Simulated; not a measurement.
# MgH2 (P4_2/mnm): V_H, q = −1

How does the lattice of MgH2 (P4_2/mnm) respond to V_H at charge −1, and which states lie at the filling edge? The model is a cell of 72 host atoms with 1 H taken out.

Main program and level: unnamed code; plane-wave PAW DFT, PBEsol and r2SCAN; relaxation and single points of a defect supercell at fixed charge in a uniform background.

Most raw output is cut from this account.

## Step 1: Set-up

The cell holds 71 atoms: 24 Mg and 47 H. Cell: a = 8.954 Å, b = 8.954 Å, c = 9.023 Å, α = 90.0°, β = 90.0°, γ = 90.0°. It derives from MgH2 (space group P4_2/mnm). Nearest the centre at fractional (0.402, 0.598, 0.500): Mg25 at 1.93 Å, Mg67 at 1.95 Å, Mg61 at 1.95 Å, H47 at 2.48 Å, H15 at 2.74 Å, H70 at 2.74 Å, H9 at 2.74 Å, H64 at 2.74 Å. The cell carries charge −1.

Structure file:

```xyz
71
Lattice="8.9544 0.0000 0.0000 0.0000 8.9544 0.0000 0.0000 0.0000 9.0232" Properties=species:S:1:pos:R:3 pbc="T T T"
Mg    2.2386    2.2386    1.5039
Mg    0.0000    0.0000    0.0000
H     3.1141    3.1141    0.0000
H     3.6017    0.8755    1.5039
H     1.3631    1.3631    0.0000
H     0.8755    3.6017    1.5039
Mg    2.2386    2.2386    4.5116
Mg    0.0000    0.0000    3.0077
H     3.1141    3.1141    3.0077
H     3.6017    0.8755    4.5116
H     1.3631    1.3631    3.0077
H     0.8755    3.6017    4.5116
Mg    2.2386    2.2386    7.5194
Mg    0.0000    0.0000    6.0155
H     3.1141    3.1141    6.0155
H     3.6017    0.8755    7.5194
H     1.3631    1.3631    6.0155
H     0.8755    3.6017    7.5194
Mg    2.2386    6.7158    1.5039
Mg    0.0000    4.4772    0.0000
H     3.1141    7.5913    0.0000
H     3.6017    5.3527    1.5039
H     1.3631    5.8403    0.0000
H     0.8755    8.0789    1.5039
Mg    2.2386    6.7158    4.5116
Mg    0.0000    4.4772    3.0077
H     3.1141    7.5913    3.0077
H     1.3631    5.8403    3.0077
H     0.8755    8.0789    4.5116
Mg    2.2386    6.7158    7.5194
Mg    0.0000    4.4772    6.0155
H     3.1141    7.5913    6.0155
H     3.6017    5.3527    7.5194
H     1.3631    5.8403    6.0155
H     0.8755    8.0789    7.5194
Mg    6.7158    2.2386    1.5039
Mg    4.4772    0.0000    0.0000
H     7.5913    3.1141    0.0000
H     8.0789    0.8755    1.5039
H     5.8403    1.3631    0.0000
H     5.3527    3.6017    1.5039
Mg    6.7158    2.2386    4.5116
Mg    4.4772    0.0000    3.0077
H     7.5913    3.1141    3.0077
H     8.0789    0.8755    4.5116
H     5.8403    1.3631    3.0077
H     5.3527    3.6017    4.5116
Mg    6.7158    2.2386    7.5194
Mg    4.4772    0.0000    6.0155
H     7.5913    3.1141    6.0155
H     8.0789    0.8755    7.5194
H     5.8403    1.3631    6.0155
H     5.3527    3.6017    7.5194
Mg    6.7158    6.7158    1.5039
Mg    4.4772    4.4772    0.0000
H     7.5913    7.5913    0.0000
H     8.0789    5.3527    1.5039
H     5.8403    5.8403    0.0000
H     5.3527    8.0789    1.5039
Mg    6.7158    6.7158    4.5116
Mg    4.4772    4.4772    3.0077
H     7.5913    7.5913    3.0077
H     8.0789    5.3527    4.5116
H     5.8403    5.8403    3.0077
H     5.3527    8.0789    4.5116
Mg    6.7158    6.7158    7.5194
Mg    4.4772    4.4772    6.0155
H     7.5913    7.5913    6.0155
H     8.0789    5.3527    7.5194
H     5.8403    5.8403    6.0155
H     5.3527    8.0789    7.5194
```

Known beforehand: the electronic dielectric constant, (4.16, 4.16, 4.21), and the static one, (11.89, 11.89, 8.50), from a response run on this crystal (DFPT, PBEsol) at that run's own cell.

The cell's shortest repeat is 9.0 Å.

## Step 2: Geometry, PBEsol

Each atom starts 0.05 Å or so off its site in a random direction: a symmetric start keeps its symmetry, and would miss off-centre moves and Jahn–Teller distortions. Forces are taken at one point at (¼, ¼, ¼). The cell holds 1 electron more than the neutral one, with a uniform background that keeps it neutral on the whole.

Input file qm1.relax/input.yaml:

```yaml
crystal:
  lattice:
    - [4.47718515, 0.0, 0.0]
    - [0.0, 4.47718515, 0.0]
    - [0.0, 0.0, 3.0077407]
  atoms:
    - { symbol: Mg, position: [0.5, 0.5, 0.5] }
    - { symbol: Mg, position: [0.0, 0.0, 0.0] }
    - { symbol: H, position: [0.69554375, 0.69554375, 0.0] }
    - { symbol: H, position: [0.80445625, 0.19554375, 0.5] }
    - { symbol: H, position: [0.30445625, 0.30445625, 0.0] }
    - { symbol: H, position: [0.19554375, 0.80445625, 0.5] }
  supercell: [2, 2, 3]
  defects: [{ vacancy: 27 }]
total_charge: -1
basis:
  ecutwfc: 420
  xc_grid: 2
hamiltonian:
  xc: pbesol
kpoints:
  mp_grid: { grid: [1, 1, 1], shift: [0.25, 0.25, 0.25] }
scf:
  occupations: { method: fixed }
  max_iter: 80
output:
  forces: true
  charged_corrections: { epsilon: [4.16, 4.16, 4.21], static_epsilon: [11.89, 11.89, 8.5] }
relax:
  f_tol: 0.02
  max_steps: 80
  random_displacement: { amplitude: 0.05, seed: 7334 }
checkpoint:
  write: "../qm1.relax.run"
  compress: false
  write_wavefunctions: true
  write_every: 100000
```

On the command line:

```console
$ dft run input.yaml --threads 4 --pin off --max-ram 7536MiB --backend cpu --events-out ev --progress --plain --runs-dir out
```

Run time: 29 s. Hardware: 4 threads of Arm Neoverse V1, shared host; peak memory 1.1 GiB.

Step by step:

```csv
step,energy less that of the first step (eV),largest force component (eV/Å)
1,0.0000,1.0706
2,-0.8339,0.2473
3,-0.8211,0.2457
4,-0.9147,0.0383
5,-0.9167,0.0087
```

Relaxation step 3 was tried and not accepted.

The atoms that moved most (Å, from the sites as typed, ahead of the random displacement, the mean shift of all atoms taken out):

```csv
atom,dx,dy,dz,length
Mg25,0.197,-0.198,0.000,0.279
Mg61,-0.093,0.099,0.074,0.155
Mg67,-0.099,0.093,-0.075,0.155
H29,0.067,-0.067,0.000,0.095
H15,0.033,-0.059,0.042,0.079
H64,0.058,-0.033,-0.042,0.079
H34,-0.051,0.039,0.045,0.079
H27,-0.038,0.051,-0.045,0.077
```

The largest force component ends at 0.0087 eV/Å, within the tolerance of 0.02 eV/Å. The energy fell by 0.92 eV, counted from the randomly displaced start.

The atoms nearest to the centre after the run:

```csv
atom,distance (Å)
Mg25,1.651
Mg61,1.803
Mg67,1.804
H47,2.501
H70,2.781
H9,2.786
H64,2.801
H32,2.807
H15,2.808
H28,2.811
H27,2.813
H34,2.819
```

## Step 3: Single point on the relaxed structure

The relaxed structure is kept and the sampling changed to a 2×2×2 shifted mesh. This run also reports how far each state near the gap is spread.

The sampling is now a 2×2×2 shifted mesh.

Input file qm1.point/input.yaml:

```yaml
crystal:
  checkpoint: "../qm1.relax.run"
  host: checkpoint
total_charge: -1
basis:
  ecutwfc: 420
  xc_grid: 2
hamiltonian:
  xc: pbesol
kpoints:
  mp_grid: { grid: [2, 2, 2], shift: [0.5, 0.5, 0.5] }
scf:
  occupations: { method: fermi_dirac, width: 0.01 }
  max_iter: 80
output:
  forces: true
  eigenvalues: true
  charged_corrections:
    epsilon: [4.16, 4.16, 4.21]
    static_epsilon: [11.89, 11.89, 8.5]
    defect_position: [0.402228, 0.597772, 0.5]
  eigenstates: { localisation: true }
  populations: true
  band_densities: [{ bands: [v1, v1] }, { bands: [c1, c1] }]
  write_density: true
  write_potential: true
  volumetric_format: npy
checkpoint:
  read: "../qm1.relax.run"
  write: "../qm1.point.run"
  compress: false
  write_wavefunctions: false
  write_every: 100000
```

Run time: 52 s. Hardware: 4 threads; peak memory 2.8 GiB.

Under PBEsol at a 2×2×2 shifted mesh the largest force component on this structure is 0.02 eV/Å.

From eigenstates.tsv, first k-point; energies on the run's zero. The participation number counts the atoms that a state is spread over, of 71; bands count from 0.

```csv
spin,band,energy (eV),occupation,participation,largest share on,share
both,138,1.600,2.00,31.7,H12,0.06
both,139,1.645,2.00,25.6,H35,0.07
both,140,1.700,2.00,29.5,H29,0.12
both,141,1.732,2.00,32.7,H53,0.06
both,142,1.927,2.00,50.4,H47,0.05
both,143,4.302,2.00,10.8,Mg25,0.19
both,144,5.657,0.00,67.5,Mg25,0.02
both,145,6.397,0.00,59.9,Mg49,0.03
both,146,6.405,0.00,59.2,Mg26,0.03
both,147,6.418,0.00,59.7,H12,0.03
both,148,6.480,0.00,42.3,Mg61,0.05
```

Under PBEsol at the first k-point of a 2×2×2 shifted mesh, the highest filled state is spread over 11 of 71 atoms, and the lowest empty one, 1.35 eV above it, is spread over 68 of 71 atoms.

Valence electrons by atom (Löwdin), nearest atoms first, with the excess over far atoms of the same element, which can also hold differences between inequivalent host sites (the log counts sites from 0):

```csv
atom,distance from the centre (Å),electrons,excess
Mg25,1.65,8.935,0.362
Mg61,1.80,8.805,0.233
Mg67,1.80,8.806,0.233
H47,2.50,1.693,0.015
H70,2.78,1.680,0.001
H9,2.79,1.680,0.002
H64,2.80,1.680,0.001
H32,2.81,1.679,0.001
```

Smooth density of the highest filled band in the ab plane at fractional z = 0.500, through the centre, with atoms of Mg and H within 0.45 Å of it.

Ten steps, logarithmic in the rise over the least value, from '_' (0.00 Å⁻³) to '@' (0.15 Å⁻³), each cell a mean:
```
__......____________________..::..________________
..::----..__________________::--::..______________
..::==--::__________________::--::..______________
__..::::..........::::::::........________________
______......::::--==++====--::..__________________
________..::++++++******++==--::__________________
________..--**++**%%%%####**==--..________________
________::--++++%%@@@@%%%%##++--..______..........
..____..--++**%%@@@@@@@@%%##**==..____....::----::
..____..--++##%%@@@@@@@@@@%%**--..____....::====::
..____..--++**%%%%@@@@@@@@##++--____........::::..
________::==**##%%%%@@%%%%**==..__......____......
__..____..--++**########**==..::----::..__________
..::::....::--==++****++==..==****==--::..________
..::--::__..::--------::..::**%%##++==--..________
....::..______......______--++****++==::..________
____....________________..--==++++==::..__________
__________________........::--==--::..::__________
__________________..........::::::....::__________
________________........______....________________
______________....----::__________________________
______________..::--==--..__________________..____
________________..::--::..________________________
________________..........__......________________
```
Columns run along a (9.0 Å), rows up along b (9.0 Å). Atoms in or near the plane, at fractional coordinates: Mg at (0.25, 0.26), H at (0.40, 0.10), H at (0.10, 0.40), Mg at (0.27, 0.73), H at (0.10, 0.89), Mg at (0.75, 0.25), H at (0.90, 0.10), H at (0.60, 0.40), Mg at (0.74, 0.75), H at (0.90, 0.60), H at (0.60, 0.90).

Smooth density of the lowest empty band in the ab plane at fractional z = 0.500, through the centre, with atoms of Mg and H within 0.45 Å of it.

Ten steps, logarithmic in the rise over the least value, from '0' (0.30 × 1e-3 Å⁻³) to '9' (6.70 × 1e-3 Å⁻³), each cell a mean:
```
8776555677888876666677888
7653467788888765467788888
7533578899987653578899988
6446788999887645678999987
5567887899876667777899987
5678878878776778879989876
5789978866666789988878765
6789987634457899998777655
7889987630257899999876335
7889887641357899998764256
8888877655567888887654567
8877766677778887766666778
8776567788888776556677888
8764578899988764456788888
7643678999987641467899998
6546778999987544678899988
6667778899986556767899987
6678889888876678879988876
6789988778766678988878766
6889998777556789998777655
7899998875356789999876446
8899988752367889998764457
8888876544677888887654577
8887665566778888776666778
```
Columns run along a (9.0 Å), rows up along b (9.0 Å). Atoms in or near the plane, at fractional coordinates: Mg at (0.25, 0.26), H at (0.40, 0.10), H at (0.10, 0.40), Mg at (0.27, 0.73), H at (0.10, 0.89), Mg at (0.75, 0.25), H at (0.90, 0.10), H at (0.60, 0.40), Mg at (0.74, 0.75), H at (0.90, 0.60), H at (0.60, 0.90).

Electrostatic potential energy in the ab plane at fractional z = 0.500, through the centre, with atoms of Mg and H within 0.45 Å of it. With pseudopotentials it is smooth inside the atoms' cores, unlike the true potential.

Ten even steps from '_' (-55 eV) to '@' (8 eV), each cell a mean:
```
@@@@@@@@@@@@@@@@@@@@@@@@@@@@@@@@@@@@@@@@@@@@@@@@@@
@@%%++**@@@@@@@@@@@@@@@@@@@@++==%%@@@@@@@@@@@@@@@@
@@%%--==@@@@@@@@@@@@@@@@@@@@++--%%@@@@@@@@@@@@@@@@
@@@@%%%%@@@@%%%%%%@@@@@@@@@@@@%%%%%%####%%@@@@@@@@
@@@@@@@@%%##++++##%%@@@@@@@@@@@@%%++::--**%%@@@@@@
@@@@@@@@%%==____--%%@@@@@@@@@@@@##::____==%%@@@@@@
@@@@@@@@%%--____::##@@@@@@@@@@@@##--____==%%@@@@@@
@@@@@@@@%%**::::++%%@@@@@@@@@@@@%%**====##%%@@@@@@
@@@@@@@@@@%%####%%@@@@@@@@@@@@@@@@%%%%%%%%%%**##@@
@@@@@@@@@@@@@@@@@@@@@@@@@@@@@@@@@@@@@@@@@@##::==@@
@@@@@@@@@@@@@@@@@@@@@@@@@@@@@@@@@@@@@@@@@@@@##%%@@
@@@@@@@@@@@@@@@@@@@@@@@@@@@@@@@@@@@@@@@@@@@@@@@@@@
@@@@%%@@@@@@@@@@@@@@@@@@@@@@@@@@@@@@@@@@@@@@@@@@@@
@@%%==**@@@@@@@@@@@@@@@@@@@@**==%%@@@@@@@@@@@@@@@@
@@%%--++@@@@@@@@@@@@@@@@@@@@++::##@@@@@@@@@@@@@@@@
@@@@%%%%%%##**##%%@@@@@@@@@@@@%%%%%%####%%@@@@@@@@
@@@@@@@@##--..::**%%@@@@@@@@@@@@%%++::..++%%@@@@@@
@@@@@@%%**______++%%@@@@@@@@@@@@##--____::##@@@@@@
@@@@@@@@##::__..**%%@@@@@@@@@@@@%%==____==%%@@@@@@
@@@@@@@@%%##++**%%@@@@@@@@@@@@@@%%##++++##%%@@@@@@
@@@@@@@@@@%%%%%%@@##++%%@@@@@@@@@@%%%%%%%%%%**##@@
@@@@@@@@@@@@@@@@@@++::##@@@@@@@@@@@@@@@@@@%%::==@@
@@@@@@@@@@@@@@@@@@%%##%%@@@@@@@@@@@@@@@@@@@@####@@
@@@@@@@@@@@@@@@@@@@@@@@@@@@@@@@@@@@@@@@@@@@@@@@@@@
```
Columns run along a (9.0 Å; values clipped at the 3rd and 97th percentile), rows up along b (9.0 Å). Atoms in or near the plane, at fractional coordinates: Mg at (0.25, 0.26), H at (0.40, 0.10), H at (0.10, 0.40), Mg at (0.27, 0.73), H at (0.10, 0.89), Mg at (0.75, 0.25), H at (0.90, 0.10), H at (0.60, 0.40), Mg at (0.74, 0.75), H at (0.90, 0.60), H at (0.60, 0.90).

## Step 4: Single point, r2SCAN

r2SCAN on the same structure is run to see how far the result rests on the functional, though not on the errors that semilocal functionals share; the sampling changes too, to one point at (¼, ¼, ¼), so differences hold both changes.

The sampling is now one point at (¼, ¼, ¼).

Input file qm1.r2scan/input.yaml:

```yaml
crystal:
  checkpoint: "../qm1.relax.run"
  host: checkpoint
total_charge: -1
basis:
  ecutwfc: 500
  xc_grid: 2
hamiltonian:
  xc: r2scan
kpoints:
  mp_grid: { grid: [1, 1, 1], shift: [0.25, 0.25, 0.25] }
scf:
  occupations: { method: fermi_dirac, width: 0.01 }
  max_iter: 80
output:
  forces: true
  eigenvalues: true
  charged_corrections:
    epsilon: [4.16, 4.16, 4.21]
    static_epsilon: [11.89, 11.89, 8.5]
    defect_position: [0.402228, 0.597772, 0.5]
checkpoint:
  write: "../qm1.r2scan.run"
  compress: false
  write_wavefunctions: false
  write_every: 100000
```

Wall time 17 s (4 threads); peak memory 1.5 GiB; 64 s of CPU time.

Under r2SCAN at one point at (¼, ¼, ¼) the largest force component on this structure is 0.05 eV/Å. Filled and empty levels lie 1.78 eV apart, against 1.35 eV under PBEsol at the same k-points.

From the caveats of place-levels on the PBEsol run of this state at a 2×2×2 shifted mesh, each cut to its opening words:

- charge −1: its displacements don't fall off away from the defect: farther atoms stand 0.035 Å off the host's places

## Step 5: Summary of results

```json
{
  "charge": "−1",
  "total moment": "none, the run has no spin polarisation",
  "energy gained in the first finished relaxation of this state as set up": "0.92 eV, from the randomly displaced start",
  "largest displacement from the ideal sites (PBEsol)": "0.28 Å",
  "atoms nearest to the centre (PBEsol)": "Mg 1.65, Mg 1.80, Mg 1.80, H 2.50, H 2.78, H 2.79, H 2.80, H 2.81, H 2.81, H 2.81, H 2.81, H 2.82 Å",
  "correction by place-levels, image charge and alignment (PBEsol)": "0.21 eV",
  "highest filled state at the first k-point": "spread over 11 of 71 atoms",
  "lowest empty state at the first k-point": "1.35 eV above it, spread over 68 of 71 atoms"
}
```

At charge −1 the cell relaxes by 0.92 eV from its start (a figure that depends in part on that start) in its first finished relaxation; after the last one (PBEsol) atoms stand up to 0.28 Å from the ideal sites; at the first k-point the highest filled state is spread over 11 of 71 atoms and the lowest empty one lies 1.35 eV above it. place-levels (PBEsol) holds charge −1 at 0 μB, and puts (0/−1) at 2.87 eV above the valence top, with a gap of 3.47 eV. The energy fell by 0.917 eV from the randomly displaced start; against the sites as typed, Mg25 ends farthest off, by 0.28 Å, once the mean shift is taken out. Against a neutral run at the same places, place-levels reads the difference in charge as narrow (1.23 Å where it is widest against the cell, wide from 1.56 Å); the carrier so read can be that of either run. What this leaves open: the images are only 9.0 Å apart; PBEsol makes the gap too small and tends to spread out bound carriers.

[Logs are printed without paths, hosts, clocks, repeated set-up lines and the standing remarks that a program may print on its own settings, such as how far it seeks lower states.]

[Hosts, paths, dates, database ids (printed as entryN), source tags and the programs' standing remarks are cut or masked in the printed files.]

[A defect's name tells the site on which it was built; relaxed atoms can leave that site.]

[For some hosts the program warned that the k-mesh of the response run may be too coarse for force constants and the static dielectric constant; such warnings are not shown here.]
